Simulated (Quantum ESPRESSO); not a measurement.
# Mg: vibrational entropy S against temperature, fitted and tested on a withheld row

This is not the structure that Mg takes at ambient pressure and room temperature (hexagonal, No. 194); it is a model or a phase of other conditions.

System: Mg, 1 Mg in the cell, space group Fm-3m. Cell as run: a = 3.139, b = 3.139, c = 3.139 Å, angles 60.0, 60.0, 60.0°, 1 atoms. From the study “Mg (Fm-3m): from the cell to the phonon bands”.

Method: DFT LDA, scalar-relativistic, plane waves, PseudoDojo norm-conserving pseudopotentials (Quantum ESPRESSO 7.5). Settings shared by all rows: cutoff 92 Ry, 16×16×16 k-mesh, Marzari-Vanderbilt occupations, smearing width 0.02 Ry, 4×4×4 q-mesh, acoustic sum rule “simple”, DOS mesh 18×18×18. These are harmonic frequencies at zero temperature: anharmonic shifts and linewidths and thermal expansion are left out. The structure comes from a database and need not be the phase that is stable at ambient conditions.

Harmonic thermodynamic functions per atom, summed over the density of states scaled to three modes an atom; melting is ignored.

Results; the value marked ? is withheld:

```
temperature (K)  vibrational entropy S (J/mol-atom/K)
              0                                  0.00
             50                                  2.10
            100                                  9.44
            200                                 22.75
            300                                 32.00
            400                                 38.87
            500                                 44.29
            600                                 48.76
            700                                     ?
            800                                 55.85
            900                                 58.77
           1000                                 61.38
```

Q: Choose a law, fit it, and give the withheld vibrational entropy S (temperature = 700 K).

**Law.** At high temperature the harmonic entropy is S = 3R [ln(T/θ₀) + 1] + b/T², with kθ₀ the geometric mean of ħω, so S − 3R ln T is a straight line in 1/T² (3R = 24.943 J/(mol K), T in K). Only rows from 300 K up are used. In symbols, S − 3R ln T = c0 + c1 (10⁴/T²), with vibrational entropy S in J/mol-atom/K.

**Fit.** Least squares on 7 rows: the means are 0.0399084 for 10⁴/T² and -110.727 for S − 3R ln T; the sums about the means are Sxx = 0.00797109 and Sxy = 0.0513413. So c1 = Sxy/Sxx = 6.4409 and c0 = -110.727 − c1 × 0.0399084 = -110.984.

| temperature (K) | 10⁴/T² | S − 3R ln T | computed | fit | computed − fit |
| --- | --- | --- | --- | --- | --- |
| 300 | 0.11111 | -110.2717 | 32.00 | 32.003 | -0.003 |
| 400 | 0.0625 | -110.5775 | 38.87 | 38.866 | 0.004 |
| 500 | 0.04 | -110.7235 | 44.29 | 44.287 | 0.003 |
| 600 | 0.027778 | -110.8012 | 48.76 | 48.756 | 0.004 |
| 800 | 0.015625 | -110.8869 | 55.85 | 55.854 | -0.004 |
| 900 | 0.012346 | -110.9049 | 58.77 | 58.770 | 0.000 |
| 1000 | 0.01 | -110.9229 | 61.38 | 61.383 | -0.003 |

The intercept is 3R (1 − ln θ₀), so θ₀ = exp(1 − c0/3R) = 233 K, or 162 cm⁻¹.

**Prediction.** At temperature = 700 K, 10⁴/T² = 0.020408, the fit gives S − 3R ln T = -110.8526, so the law predicts 52.554 J/mol-atom/K. The computed value is 52.55 J/mol-atom/K, within one unit of its last digit of the prediction. The row lies between fitted rows, so this is an interpolation.

Wall times in the study that this comes from, which may hold more runs than are used here (LDA, Mg, 1 atom, k-mesh 16×16×16, cutoff 92 Ry), on shared hosts:

| program | run | q-mesh | hardware | wall time |
| --- | --- | --- | --- | --- |
| Quantum ESPRESSO's pw.x | SCF | – | 4 MPI ranks of Intel Xeon Platinum 8488C (Sapphire Rapids) | 12 s |
| Quantum ESPRESSO's ph.x | phonons by linear response | 4×4×4 | 4 MPI ranks of Intel Xeon Platinum 8488C (Sapphire Rapids) | 49 min |
| Quantum ESPRESSO's matdyn.x | phonon density of states | 4×4×4 | 1 thread of Intel Xeon Platinum 8488C (Sapphire Rapids) | 4.2 s |

Each time is that of one step. Some steps read the files of earlier runs, which need not all be listed here.

[Host names and launcher messages were left out of these logs when they were recorded.]

[Logs are printed without paths, hosts, clocks, repeated set-up lines and the standing remarks that a program may print on its own settings, such as how far it seeks lower states.]

[Hosts, paths, dates, database ids (printed as entryN), source tags and the programs' standing remarks are cut or masked in the printed files.]
